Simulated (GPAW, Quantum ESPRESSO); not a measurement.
# Core-hole calculation of the Sn K edge in SnSe (Fm-3m), part 2 of 4

Do two independent programs agree on the Sn K edge of SnSe (Fm-3m)? The same cell and functional are run with XSpectra and with GPAW.

Quantum ESPRESSO 7.5 and GPAW 26.7.0; core-hole supercells, plane-wave PAW LDA.

So far. Step 2 (Ground state of the crystal (Quantum ESPRESSO)): On this mesh the highest filled and lowest empty levels lie 0.62 eV apart, but the smearing tails reach them, so the set-up went on as for a metal, with the excited electron kept in a neutral cell. Step 3 (Spectrum without a core hole, Sn atom 1 (Quantum …): Main maxima below 30 eV (height): 4.3 eV (1.12) and 25.7 eV (1.15). A K edge sees empty p states on the absorber.

### Step 6. Supercell with XCH, Sn atom 1 (Quantum ESPRESSO)

Level of this step: plane-wave PAW DFT, LDA, scalar-relativistic, self-consistent field (Quantum ESPRESSO).

The holes are 6.0 Å apart. The excited electron is kept in the cell, where it fills the lowest empty states and screens the hole.

Input file scf.in:

```
&control
   calculation='scf', prefix='x', pseudo_dir='../pp', outdir='tmp', tprnfor=.true.
/
&system
   ibrav=0, nat=8, ntyp=3, nbnd=50
   ecutwfc=47, ecutrho=280
   occupations='smearing', smearing='mv', degauss=0.015
/
&electrons
   conv_thr=8.0e-08, electron_maxstep=120
   mixing_beta=0.5
/
ATOMIC_SPECIES
Sn0 1.0 Sn.lda-dn-kjpaw-1sch.UPF
Sn 1.0 Sn.lda-dn-kjpaw.UPF
Se 1.0 Se.lda-n-kjpaw.UPF
CELL_PARAMETERS angstrom
  0.00000000 -6.02000000 0.00000000
  -6.02000000 0.00000000 0.00000000
  0.00000000 0.00000000 -6.02000000
ATOMIC_POSITIONS crystal
Sn0  0.00000000 0.00000000 0.00000000
Sn   0.50000000 0.00000000 0.50000000
Sn   0.00000000 0.50000000 0.50000000
Sn   0.50000000 0.50000000 0.00000000
Se   0.50000000 0.50000000 0.50000000
Se   0.00000000 0.50000000 0.00000000
Se   0.50000000 0.00000000 0.00000000
Se   0.00000000 0.00000000 0.50000000
K_POINTS automatic
4 4 4 0 0 0
```

Launch:

```console
$ OMP_NUM_THREADS=1 mpirun --oversubscribe --bind-to none -np 4 pw.x -nk 4 -in scf.in > scf.out
```

Numbers of over 12 decimals in the logs are rounded to 6 here.

What it wrote:

```text
     [... banner and references ...]
[banner, memory and clock lines left out]
using ibrav=0 with symmetry is DISCOURAGED, use correct ibrav instead

     G-vector sticks info

     bravais-lattice index     =            0
     lattice parameter (alat)  =      11.3762  a.u.
     unit-cell volume          =    1472.2653 (a.u.)^3
     number of atoms/cell      =            8
     number of atomic types    =            3
     number of electrons       =        81.00
     number of Kohn-Sham states=           50
     kinetic-energy cutoff     =      47.0000  Ry
     charge density cutoff     =     280.0000  Ry
     scf convergence threshold =      8.0E-08
     mixing beta               =       0.5000
     number of iterations used =            8  plain     mixing
     Exchange-correlation= SLA  PZ   NOGX NOGC
                           (   1   1   0   0   0   0   0)

     celldm(1)=  11.376151  celldm(2)=   0.000000  celldm(3)=   0.000000
     celldm(4)=   0.000000  celldm(5)=   0.000000  celldm(6)=   0.000000

     crystal axes: (cart. coord. in units of alat)
               a(1) = (   0.000000  -1.000000   0.000000 )
               a(2) = (  -1.000000   0.000000   0.000000 )
               a(3) = (   0.000000   0.000000  -1.000000 )

     reciprocal axes: (cart. coord. in units 2 pi/alat)
               b(1) = ( -0.000000 -1.000000 -0.000000 )
               b(2) = ( -1.000000 -0.000000 -0.000000 )
               b(3) = ( -0.000000 -0.000000 -1.000000 )

     PseudoPot. #1 for Sn:     Pseudo is Projector augmented-wave + core cor, Zval = 15.0

     PseudoPot. #2 for Sn:     Pseudo is Projector augmented-wave + core cor, Zval = 14.0

[...]
Davidson diagonalization with overlap
     ethr =  1.10E-09,  avg # of iterations =  3.2

     End of self-consistent calculation

          k =-0.0000-0.0000-0.0000 (  8121 PWs)   bands (ev):

   -21.3919 -21.3919 -21.3900 -21.3900 -21.3900 -13.7036 -13.7000 -13.7000
   -13.6801 -13.6801 -13.6801 -13.6757 -13.6733 -13.6733 -13.6733 -13.6715
   -13.6715 -13.6576 -13.6576 -13.6576  -6.1926  -4.9610  -4.9610  -4.9168
    -0.0770   1.6437   1.6437   2.2150   2.2150   2.2150   2.4160   3.9840
     3.9840   3.9840   4.1685   4.1685   4.1685   5.5702   5.5702   5.5702
    10.7340  10.7340  10.7340  11.3584  11.3584  11.3584  12.6248  12.6248
    12.6248  13.0461

     [... bands of 9 further k-points ...]

     the Fermi energy is     8.1521 ev

!    total energy              =   -2449.94767110 Ry
     total all-electron energy =    -66639.084643 Ry
     estimated scf accuracy    <       0.00000001 Ry
     smearing contrib. (-TS)   =       0.00004348 Ry
     internal energy E=F+TS    =   -2449.94771459 Ry

     The total energy is F=E-TS. E is the sum of the following terms:
     one-electron contribution =    -262.46020046 Ry
     hartree contribution      =     184.16059052 Ry
     xc contribution           =    -216.80910091 Ry
     ewald contribution        =    -451.06140132 Ry
     one-center paw contrib.   =   -1703.77760241 Ry

     convergence has been achieved in   8 iterations

     Forces acting on atoms (cartesian axes, Ry/au):

     atom    1 type  1   force =    -0.00000000   -0.00000000   -0.00000000
     atom    2 type  2   force =    -0.00000000   -0.00000000   -0.00000000
     atom    3 type  2   force =    -0.00000000   -0.00000000   -0.00000000
[...]
atom    7 type  3   force =    -0.00000000   -0.00000000   -0.00000000
     atom    8 type  3   force =    -0.00000000   -0.00000000   -0.00000000

     Total force =     0.000000     Total SCF correction =     0.000000

     XML data file, charge density, pseudopotentials, collected wavefunctions
```

The job ended after 27 s (4 MPI ranks of Arm Neoverse V1, shared host; peak memory 0.25 GiB; 1.8 min of CPU time).

Energy with the hole: -906670.936 eV, cores included.

### Step 7. Spectrum with XCH, Sn atom 1 (Quantum ESPRESSO)

The Lanczos recursion gives the spectrum without computing empty bands; each polarisation needs a run of its own on the full k mesh. xe0 is set between filled and empty states, and states below it are cut, here at the Fermi level, which holds the excited electron. The file of filecore holds the core orbital, taken from the hole-free data set.

Input file xspectra.in:

```
&input_xspectra
   calculation='xanes_dipole', edge='K'
   prefix='x', outdir='tmp', xiabs=1, xe0=8.1521
   xonly_plot=.false., x_save_file='xanes.sav'
   xniter=3000, xcheck_conv=20, xerror=0.005
   xcoordcrys=.false., xepsilon(1)=1, xepsilon(2)=0, xepsilon(3)=0
/
&plot
   xnepoint=57, xemin=-10, xemax=70, terminator=.true., cut_occ_states=.true.
   xgamma=4.25
/
&pseudos
   filecore='../Sn.wfc'
/
&cut_occ
   cut_desmooth=0.1, cut_stepl=0.05, cut_stepu=0.05, cut_ierror=1e-5
/
4 4 4 0 0 0
```

Launch:

```console
$ OMP_NUM_THREADS=1 mpirun --oversubscribe --bind-to none -np 4 xspectra.x -nk 4 -in xspectra.in > xspectra.out
```

What it wrote:

```text
     [... banner and references ...]
Reading input_file

     calculation: xanes_dipole

     xepsilon  [cartesian coordinates]:   1.000000   0.000000   0.000000

     xonly_plot: FALSE
        => complete calculation: Lanczos + spectrum plot

     filecore (core-wavefunction file): ../Sn.wfc

     main plot parameters:
        cut_occ_states: TRUE
        gamma_mode:  constant
        -> using xgamma [eV]:  4.25
        xemin [eV]: -10.00
        xemax [eV]:  70.00
        xnepoint:   57
        xe0 [eV]:   8.152100 (energy zero read in input file)

     WARNING: variable ef_r is obsolete

                      Reading SCF save directory: x.save

     tmp/x.save/

     Exchange-correlation= PZ
                           (   1   1   0   0   0   0   0)

     G-vector sticks info

                           Getting the Fermi energy

     From SCF save directory:
        ehomo [eV]:    8.3952 (highest occupied level)
        elumo [eV]:    8.7388 (lowest occupied level)
        ef    [eV]:    8.3952

     -> ef (in eV) will be written in x_save_file

                           Energy zero of the spectrum

     -> ef will NOT be used as energy zero of the spectrum
       (because xe0 read in input file)

     G-vector sticks info

     bravais-lattice index     =            0
     lattice parameter (alat)  =      11.3762  a.u.
     unit-cell volume          =    1472.2653 (a.u.)^3
     number of atoms/cell      =            8
     number of atomic types    =            3
     number of electrons       =        81.00
     number of Kohn-Sham states=           50
     kinetic-energy cutoff     =      47.0000  Ry
     charge density cutoff     =     280.0000  Ry
     Exchange-correlation= PZ
                           (   1   1   0   0   0   0   0)

     celldm(1)=  11.376151  celldm(2)=   0.000000  celldm(3)=   0.000000
     celldm(4)=   0.000000  celldm(5)=   0.000000  celldm(6)=   0.000000

     crystal axes: (cart. coord. in units of alat)
               a(1) = (   0.000000  -1.000000   0.000000 )
               a(2) = (  -1.000000   0.000000   0.000000 )
               a(3) = (   0.000000   0.000000  -1.000000 )

     reciprocal axes: (cart. coord. in units 2 pi/alat)
               b(1) = ( -0.000000 -1.000000 -0.000000 )
               b(2) = ( -1.000000 -0.000000 -0.000000 )
               b(3) = ( -0.000000 -0.000000 -1.000000 )

     PseudoPot. #1 for Sn:     Pseudo is Projector augmented-wave + core cor, Zval = 15.0

     PseudoPot. #2 for Sn:     Pseudo is Projector augmented-wave + core cor, Zval = 14.0

     PseudoPot. #3 for Se:     Pseudo is Projector augmented-wave + core cor, Zval =  6.0

     atomic species   valence    mass     pseudopotential
     Sn0              15.00     1.00000     Sn( 1.00)
     Sn               14.00     1.00000     Sn( 1.00)
     Se                6.00     1.00000     Se( 1.00)

     48 Sym. Ops., with inversion, found

   Cartesian axes

     site n.     atom                  positions (alat units)
         1        Sn0    tau(   1) = (   0.0000000   0.0000000   0.0000000  )
         2        Sn     tau(   2) = (   0.0000000  -0.5000000  -0.5000000  )
         3        Sn     tau(   3) = (  -0.5000000   0.0000000  -0.5000000  )
         4        Sn     tau(   4) = (  -0.5000000  -0.5000000   0.0000000  )
         5        Se     tau(   5) = (  -0.5000000  -0.5000000  -0.5000000  )
         6        Se     tau(   6) = (  -0.5000000   0.0000000   0.0000000  )
         7        Se     tau(   7) = (   0.0000000  -0.5000000   0.0000000  )
         8        Se     tau(   8) = (   0.0000000   0.0000000  -0.5000000  )

     number of k points=    64  Marzari-Vanderbilt smearing, width (Ry)=  0.0150
                       cart. coord. in units 2pi/alat
        k(    1) = (  -0.0000000  -0.0000000  -0.0000000), wk =   0.0312500
        k(    2) = (  -0.0000000  -0.0000000  -0.2500000), wk =   0.0312500
        k(    3) = (  -0.0000000  -0.0000000  -0.5000000), wk =   0.0312500
        k(    4) = (  -0.0000000  -0.0000000  -0.7500000), wk =   0.0312500
        k(    5) = (  -0.2500000  -0.0000000  -0.0000000), wk =   0.0312500
[...]
k(   62) = (  -0.7500000  -0.7500000  -0.2500000), wk =   0.0312500
        k(   63) = (  -0.7500000  -0.7500000  -0.5000000), wk =   0.0312500
        k(   64) = (  -0.7500000  -0.7500000  -0.7500000), wk =   0.0312500

     Dense  grid:   116489 G-vectors     FFT dimensions: (  64,  64,  64)

     Smooth grid:    64085 G-vectors     FFT dimensions: (  50,  50,  50)

     The potential is recalculated from file :
     tmp/x.save/charge-density

     Starting wfcs are   52 atomic wfcs
     Checking if some PAW data can be deallocated...

               Reading core wavefunction file for the absorbing atom

     ../Sn.wfc successfully read

                              Attributing the PAW radii
                     for the absorbing atom [units: Bohr radius]

        PAW proj 1: r_paw(l= 0)= 3.00  (1.5*r_cut)
        PAW proj 2: r_paw(l= 0)= 3.00  (1.5*r_cut)
        PAW proj 3: r_paw(l= 1)= 3.45  (1.5*r_cut)
        PAW proj 4: r_paw(l= 1)= 3.45  (1.5*r_cut)
        PAW proj 5: r_paw(l= 2)= 2.40  (1.5*r_cut)
        PAW proj 6: r_paw(l= 2)= 2.40  (1.5*r_cut)

        NB: The calculation will not necessary use all these r_paw values.
            - For a edge in the electric-dipole approximation,
              only the r_paw(l=1) values are used.
            - For a K edge in the electric-quadrupole approximation,
              only the r_paw(l=2) values are used.

            - For a L2 or L3 edge in the electric-quadrupole approximation,

              all projectors (s, p and d) are used.

                          Starting XANES calculation
                     in the electric dipole approximation

     Method of calculation based on the Lanczos recursion algorithm
        - STEP 1: Construction of a kpoint-dependent Lanczos basis,
          in which the Hamiltonian is tridiagonal (each 'iter'
          corresponds to the calculation of one more Lanczos vector)
        - STEP 2: Calculation of the cross-section as a continued fraction
          averaged over the k-points.

     ... Begin STEP 1 ...

        Radial transition matrix element(s) used in the calculation of the
        initial vector of the Lanczos basis (|tilde{phi}_abs> normalized)
        | For PAW proj. (l=1) #1: radial matrix element =   0.001160904
        | For PAW proj. (l=1) #2: radial matrix element =   0.002120382

NB: the    16 k-point are not all listed below because npool=  4
        |-------------------------------------------------------------
        ! k-point #     1:  (-0.0000, -0.0000, -0.0000),  0.0312,   1
        |-------------------------------------------------------------
 okvan= T
        |   Norm of the initial Lanczos vector: 0.15720810E-02
        |   Estimated error at iter     20:   1.05660813
        |   Estimated error at iter     40:   0.07764395
        |   Estimated error at iter     60:   0.02459070
        !   => CONVERGED at iter     80 with error=  0.00422836
        |-------------------------------------------------------------
        ! k-point #     2:  (-0.0000, -0.0000, -0.2500),  0.0312,   1
        |-------------------------------------------------------------
 okvan= T
        |   Norm of the initial Lanczos vector: 0.15720782E-02
        |   Estimated error at iter     20:   1.05647060
        |   Estimated error at iter     40:   0.04395336
[...]
!   => CONVERGED at iter    100 with error=  0.00162208
        |-------------------------------------------------------------
     [... 13 further k-points ...]
        ! k-point #    16:  (-0.7500, -0.0000, -0.7500),  0.0312,   1
        |-------------------------------------------------------------
 okvan= T
        |   Norm of the initial Lanczos vector: 0.15720731E-02
[...]
|   Estimated error at iter     40:   0.04056180
        |   Estimated error at iter     60:   0.01266887
        |   Estimated error at iter     80:   0.00671354
        !   => CONVERGED at iter    100 with error=  0.00209725

     Results of STEP 1 successfully written in x_save_file
     x_save_file name:
     ->  xanes.sav
     x_save_file version:  2

     ... End STEP 1 ...

     ... Begin STEP 2 ...

     The spectrum is calculated using the following parameters:
        xe0 [eV]:    8.1521
        the occupied states are elimintate from the spectrum
        xemin [eV]: -10.00
        xemax [eV]:  70.00
        xnepoint:   57
        constant broadening parameter [eV]:    4.250
        Core level energy [eV]: -0.2920E+05
         (from electron binding energy of neutral atoms in X-ray data booklet)

     Cross-section successfully written in xanes.dat

     ... End STEP 2 ...

                                END JOB XSpectra
```

Run time: 14 s. Hardware: 4 MPI ranks; peak memory 0.17 GiB; 54 s of CPU time.

The Sn K spectrum, Sn atom 1, excited-electron core hole (neutral cell) (energy from the energy zero of the input (xe0, at the border of filled and empty states); intensity scaled to a mean of 1 over the first 20 eV; the points at xe0, where the cut of filled states can leave a spike, are interpolated):

| E (eV) | intensity |
| --- | --- |
| -2.0 | 0.64 |
| -1.5 | 0.70 |
| -1.0 | 0.77 |
| -0.5 | 0.83 |
| 0.0 | 0.89 |
| 0.5 | 0.95 |
| 1.0 | 1.02 |
| 1.5 | 1.07 |
| 2.0 | 1.09 |
| 2.5 | 1.11 |
| 3.0 | 1.12 |
| 3.5 | 1.10 |
| 4.0 | 1.09 |
| 4.5 | 1.06 |
| 5.0 | 1.03 |
| 5.5 | 1.01 |
| 6.0 | 0.98 |
| 6.5 | 0.96 |
| 7.0 | 0.94 |
| 7.5 | 0.93 |
| 8.0 | 0.92 |
| 8.5 | 0.92 |
| 9.0 | 0.92 |
| 9.5 | 0.93 |
| 10.0 | 0.93 |
| 10.5 | 0.94 |
| 11.0 | 0.94 |
| 11.5 | 0.95 |
| 12.0 | 0.95 |
| 12.5 | 0.96 |
| 13.0 | 0.96 |
| 13.5 | 0.97 |
| 14.0 | 0.98 |
| 14.5 | 0.99 |
| 15.0 | 1.00 |
| 15.5 | 1.01 |
| 16.0 | 1.01 |
| 16.5 | 1.02 |
| 17.0 | 1.02 |
| 17.5 | 1.02 |
| 18.0 | 1.02 |
| 18.5 | 1.03 |
| 19.0 | 1.03 |
| 19.5 | 1.04 |
| 20.0 | 1.05 |
| 20.5 | 1.06 |
| 21.0 | 1.08 |
| 21.5 | 1.09 |
| 22.0 | 1.11 |
| 22.5 | 1.12 |
| 23.0 | 1.14 |
| 23.5 | 1.15 |
| 24.0 | 1.16 |
| 24.5 | 1.17 |
| 25.0 | 1.17 |
| 25.5 | 1.18 |
| 26.0 | 1.17 |
| 26.5 | 1.17 |
| 27.0 | 1.16 |
| 27.5 | 1.16 |
| 28.0 | 1.15 |
| 28.5 | 1.14 |
| 29.0 | 1.13 |
| 29.5 | 1.12 |
| 30.0 | 1.12 |
| 30.5 | 1.12 |
| 31.0 | 1.11 |
| 31.5 | 1.11 |
| 32.0 | 1.12 |

Main maxima below 30 eV (height): 2.9 eV (1.13) and 25.7 eV (1.18). 

### Step 8. Ground state of the crystal (GPAW)

The second program starts from its own ground state, on the same cell and functional.

Input file scf.py:

```python
import numpy as np
from ase import Atoms
from ase.parallel import parprint, paropen
from gpaw import GPAW, PW, FermiDirac, Mixer, MixerDif, setup_paths
from gpaw.test import gen
setup_paths.insert(0, '.')
gen('Sn', name='nch1s', xcname='LDA', corehole=(1, 0, 0), write_xml=True)
from gpaw.mpi import world
world.barrier()

atoms = Atoms('SnSe',
    cell=[[0, 3.01, 3.01],
     [3.01, 0, 3.01],
     [3.01, 3.01, 0]],
    scaled_positions=[[0, 0, 0],
     [0.5, 0.5, 0.5]],
    pbc=True)
atoms.calc = calc = GPAW(legacy_gpaw=True, mode=PW(500), xc='LDA', setups={0: 'nch1s'},
    kpts={'size': (7, 7, 7), 'gamma': True}, occupations=FermiDirac(0.05),
    charge=0, mixer=Mixer(0.1, 5, 50), maxiter=150,
    convergence={'density': 0.0001}, txt='scf.txt')
energy = atoms.get_potential_energy() + calc.get_reference_energy()
ef = calc.get_fermi_level()
out = dict(energy=energy, fermi=ef, forces=atoms.get_forces().tolist())
parprint(f'all-electron energy {energy:.4f} eV, Fermi level {ef:.4f} eV')
ev = np.array([[calc.get_eigenvalues(k, s) for k in range(len(calc.get_ibz_k_points()))] for s in range(calc.get_number_of_spins())])
out['homo'], out['lumo'], out['counts'] = ev[ev < ef].max(), ev[ev > ef].min(), sorted(set((ev < ef).sum((0, 2)).tolist()))
out['filled'] = (ev[:, 0] < ef).sum(1).tolist()
import json
with paropen('out.json', 'w') as f:
    json.dump(out, f)
```

Launch:

```console
$ OMP_NUM_THREADS=1 mpirun -n 4 gpaw python scf.py
```

What it wrote:

```text
Input parameters:
  convergence: {density: 0.0001}
  kpts: {gamma: True,
         size: (7, 7, 7)}
  maxiter: 150
  mixer: {backend: pulay,
          beta: 0.1,
          method: separate,
          nmaxold: 5,
          weight: 50}
  mode: {ecut: 500.0,
         name: pw}
  occupations: {fixmagmom: False,
                name: fermi-dirac,
                width: 0.05}
  setups: {0: nch1s}

Initialize ...

[...]
*s    :     0.603157
5p(2) :    -0.142200     1.024228
*p    :     0.857800
4d(10):    -0.952163     0.215312
*d    :     0.047837
--------------------------------

Diagonalizing with gridspacing h=0.050

state   all-electron     PAW
-------------------------------
5s:      -0.396843    -0.397377
5p:      -0.142200    -0.142842
4d:      -0.952163    -0.953074
*f:                    0.066259
-------------------------------
all-electron energy -233892.4519 eV, Fermi level 5.9560 eV
[key lines of the parts left out:]
Converged after 11 iterations.
Dipole moment: (0.000000, 0.000000, 0.000000) |e|*Ang
Free energy:     -9.691446
Fermi level: 5.95596
```

The mesh shows a gap of 0.73 eV, so the hole is first treated in a charged cell, without the excited electron.

(Part 2 of 4 ends here.)

[Banner, clock and machine lines of the logs are left out without a mark of their own.]

[Logs are printed without paths, hosts, clocks, repeated set-up lines and the standing remarks that a program may print on its own settings, such as how far it seeks lower states.]

[Hosts, paths, dates, database ids (printed as entryN), source tags and the programs' standing remarks are cut or masked in the printed files.]

[Lists of maxima count a maximum above −3 eV only where it reaches 4 % of the highest in the window and stands out from its surroundings by 2 % of it (1.5 % where it reaches 55 %); shoulders and weaker maxima are passed over, and of the rest the first, up to two pre-edge ones and the few strongest are named.]
